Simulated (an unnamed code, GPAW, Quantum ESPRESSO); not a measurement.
# Monolayer T-TaS2: surface electronic structure, part 9 of 9

Aim: the bands that angle-resolved photoemission would see on monolayer T-TaS2, and the vacuum level. The plain 1×1 cell leaves out the charge-density wave that the real sheet forms. Spin–orbit coupling is left out of the bands unless a step names it.

unnamed code, Quantum ESPRESSO 7.5 and GPAW 26.7.0; DFT, LDA, plane-wave PAW, default files, scalar-relativistic (the session's first sound run).

So far, work function, upper face (eV): step 3 (relaxing the atoms, LDA) 5.10; step 4 (bands by layer, LDA) 5.24; step 6 (Quantum ESPRESSO: planar potential) 5.24; step 9 (GPAW, plane waves, LDA, GPAW) 5.25.

**10. GPAW with atomic orbitals (continued)**

Level of this step: DFT, LDA, PAW datasets of GPAW, numerical atomic orbitals (LCAO), scalar-relativistic (GPAW).

Peaks of A(k,E) at the labelled points: for each region the eleven nearest the zero at most, each over 6 % of that point's highest, and the highest may be left out; weight and spread sum the levels within three half widths or 0.3 eV, so near peaks share levels. Peaks of the spectral function, the first 40 of 49 rows:

```
point  weight on  E (eV)  A (1/eV)  weight near the peak  rms spread of levels (eV)
    K      total   -5.54     9.061                     6                      0.053
    K      total   -3.64      8.79                     6                      0.066
    K      total     1.7      9.32                     6                      0.034
    K        top   -5.56     2.604                 1.729                      0.054
    K        top   -3.62     2.846                 1.974                      0.069
    K        top     1.7       1.5                 0.948                      0.025
    K     middle   -5.54     1.302                 0.838                      0.044
    K     middle   -3.68     1.714                 1.077                      0.027
    K     middle    1.68     4.555                 2.943                      0.035
    Γ      total   -6.52     3.244                     2                          0
    Γ      total   -3.92     6.508                     4                          0
    Γ      total   -2.72     3.456                     2                          0
    Γ      total   -0.46     7.289                     8                      0.287
    Γ      total     0.1     8.113                    10                      0.346
    Γ        top   -6.52     0.816                 0.504                          0
    Γ        top   -3.92     1.177                 0.713                          0
    Γ        top   -2.72      1.04                 0.617                          0
    Γ        top   -0.46     2.567                 1.898                      0.224
    Γ        top    0.12     1.116                 2.421                       0.37
    Γ        top    0.36     1.167                  0.88                      0.145
    Γ     middle   -6.52     1.268                 0.786                          0
    Γ     middle   -3.92     2.368                 1.473                          0
    Γ     middle   -2.72     0.448                 0.227                          0
    Γ     middle     0.1     3.385                 2.459                      0.164
    M      total    -7.1     3.264                     2                          0
    M      total      -5     3.881                     4                      0.235
    M      total   -4.54      4.13                     6                      0.421
    M      total   -3.98     3.817                     4                       0.28
    M      total    -2.8     3.535                     2                          0
    M      total   -1.82      3.73                     4                      0.292
    M      total   -1.24     3.631                     4                      0.292
    M      total     2.7     3.544                     2                          0
    M      total    3.34     3.595                     2                          0
    M        top    -7.1     0.852                  0.52                          0
    M        top      -5      1.35                  1.28                      0.233
    M        top   -4.54     1.175                 1.786                      0.422
    M        top   -3.98     0.995                 1.057                       0.28
    M        top    -2.8     1.106                  0.63                          0
    M        top   -1.82      1.28                 1.183                      0.285
    M        top   -1.26     0.895                 1.183                      0.285
```

From the Fermi level. Planar mean, electrostatic potential against z:

```
z (Å)  planar mean, electrostatic potential (eV)
  0.0                                       5.25
  0.5                                       5.25
  1.0                                       5.25
  1.5                                       5.25
  2.0                                       5.25
  2.5                                       5.25
  3.0                                       5.25
  3.5                                       5.25
  4.0                                       5.25
  4.5                                       5.25
  5.0                                       5.24
  5.5                                       5.20
  6.0                                       4.89
  6.5                                       3.26
  7.0                                      -4.03
  7.5                                      -17.6
  8.0                                      -8.20
  8.5                                      -11.8
  9.0                                      -22.0
  9.5                                      -13.0
 10.0                                      -7.60
 10.5                                      -17.7
 11.0                                      -5.32
 11.5                                       2.92
 12.0                                       4.82
 12.5                                       5.18
 13.0                                       5.24
 13.5                                       5.25
 14.0                                       5.25
 14.5                                       5.25
 15.0                                       5.25
 15.5                                       5.25
 16.0                                       5.25
 16.5                                       5.25
 17.0                                       5.25
 17.5                                       5.25
```

The DOS has structure finer than the step of the table below, so its rows give means over 1 eV, whole bins alone (the curve runs from -16.2 to 6.55 eV). Peaks (eV: height): -13.2: 4.95, -5.2: 3.70, -4.3: 3.85, -4.0: 6.64, -2.5: 3.55, 2.5: 2.85, 5.3: 3.69.

The DOS by E, zero at the Fermi level; means over each step:

```
E (eV)  DOS (states/eV/cell)
   -15                 0.238
   -14                 0.736
   -13                  2.97
   -12                0.0530
   -11                     0
   -10                     0
    -9                     0
    -8                     0
    -7                 0.429
    -6                  1.63
    -5                  2.47
    -4                  3.49
    -3                  2.11
    -2                  1.68
    -1                 0.709
     0                  1.23
     1                  1.37
     2                  1.49
     3                  1.45
     4                  2.14
     5                  1.49
     6                  1.15
```

Levels are drawn here with a half width of 0.2 eV, so heights of A(k,E) don't compare between steps with other widths.

**11. The programs side by side**

Each program ran the same cell and functional with its own potentials and basis. Levels are from each run's zero of energy. The LCAO run uses a double-zeta polarised basis, which isn't converged: its levels can miss those of plane waves by tenths of an eV or more, filled ones included.

```
                      quantity  unnamed    QE   GPAW  GPAW LCAO
work function, upper face (eV)    5.24   5.24   5.25       5.25
               level at K (eV)    1.57   1.57   1.56       1.64
               level at K (eV)    1.57   1.57   1.56       1.64
               level at K (eV)    1.69   1.69   1.68       1.71
               level at K (eV)    1.69   1.69   1.68       1.71
               level at Γ (eV)    0.13   0.14   0.13       0.10
               level at Γ (eV)    0.13   0.14   0.13       0.10
               level at Γ (eV)    0.28   0.28   0.28       0.40
               level at Γ (eV)    0.28   0.28   0.28       0.40
               level at M (eV)   -1.81  -1.82  -1.81      -1.83
               level at M (eV)   -1.81  -1.82  -1.81      -1.83
               level at M (eV)   -1.24  -1.24  -1.23      -1.24
               level at M (eV)   -1.24  -1.24  -1.23      -1.24
```

**12. Outcome**

```json
{
  "work function": "5.24 eV"
}
```

In words: The Fermi level of monolayer T-TaS2 lies 5.24 eV below the vacuum. At 21.2 eV the valence spectrum has its highest listed peaks within 10.8 eV at 2.5 eV (S 3p), 3.9 eV (Ta 5d), 4.2 eV (Ta 5d), 4.7 eV (Ta 5d) and 5.2 eV (Ta 5d). At 1486.7 eV the valence spectrum has its highest listed peaks within 13 eV at 2.5 eV (mixed, S 3p leading), 3.9 eV (Ta 5d), 4.2 eV (Ta 5d), 4.7 eV (Ta 5d) and 5.2 eV (Ta 5d), and the deeper S 3s line at 13.2 eV is higher still. The shell named is the one with most of the intensity, cross sections included, not always the one with most states there. In the main run, from 1486.7 eV towards hard X-rays the S 3s share grows by 8 points, as its cross section falls more slowly with photon energy than those of the shells it gains on. The plane-wave programs agree on the work function, upper face to 0.01 eV. Over the 12 levels in this table, those of QE differ from the unnamed code's by 0.002 eV on average and 0.007 eV at most, matching each to the nearest level within 0.3 eV. Over the 12 levels in this table, those of GPAW differ from the unnamed code's by 0.005 eV on average and 0.008 eV at most, matching each to the nearest level within 0.3 eV. Over the 12 levels in this table, those of GPAW LCAO differ from the unnamed code's by 0.044 eV on average and 0.114 eV at most, matching each to the nearest level within 0.3 eV. This material forms a charge-density wave below an ordering temperature, which the 1×1 cell can't hold. Small or evenly spaced maxima in the DOS and spectra can be ripples of the k-mesh. Spin–orbit coupling is left out, which matters for the heavy atoms here.

Wall times in the study that this comes from, which may hold more runs than are used here (TaS2, 3 atoms), on shared hosts:

| program | run | level | k-mesh | cutoff | hardware | wall time |
| --- | --- | --- | --- | --- | --- | --- |
| unnamed code | SCF, states at listed k-points, fields at the nuclei and DOS | LDA, spin-polarised | 12×12×1 | 420 eV | 4 threads of Intel Xeon Platinum 8375C at 2.90GHz (Ice Lake) | 5.5 s |

Each time is that of one step. Some steps read the files of earlier runs, which need not all be listed here.

[Logs are printed without paths, hosts, clocks, repeated set-up lines and the standing remarks that a program may print on its own settings, such as how far it seeks lower states.]

[Hosts, paths, dates, database ids (printed as entryN), source tags and the programs' standing remarks are cut or masked in the printed files.]

[Maps of the electrostatic potential energy from the unnamed code leave out the sawtooth potential of an applied field or a dipole correction, so their vacuum need not be flat; work functions include it.]
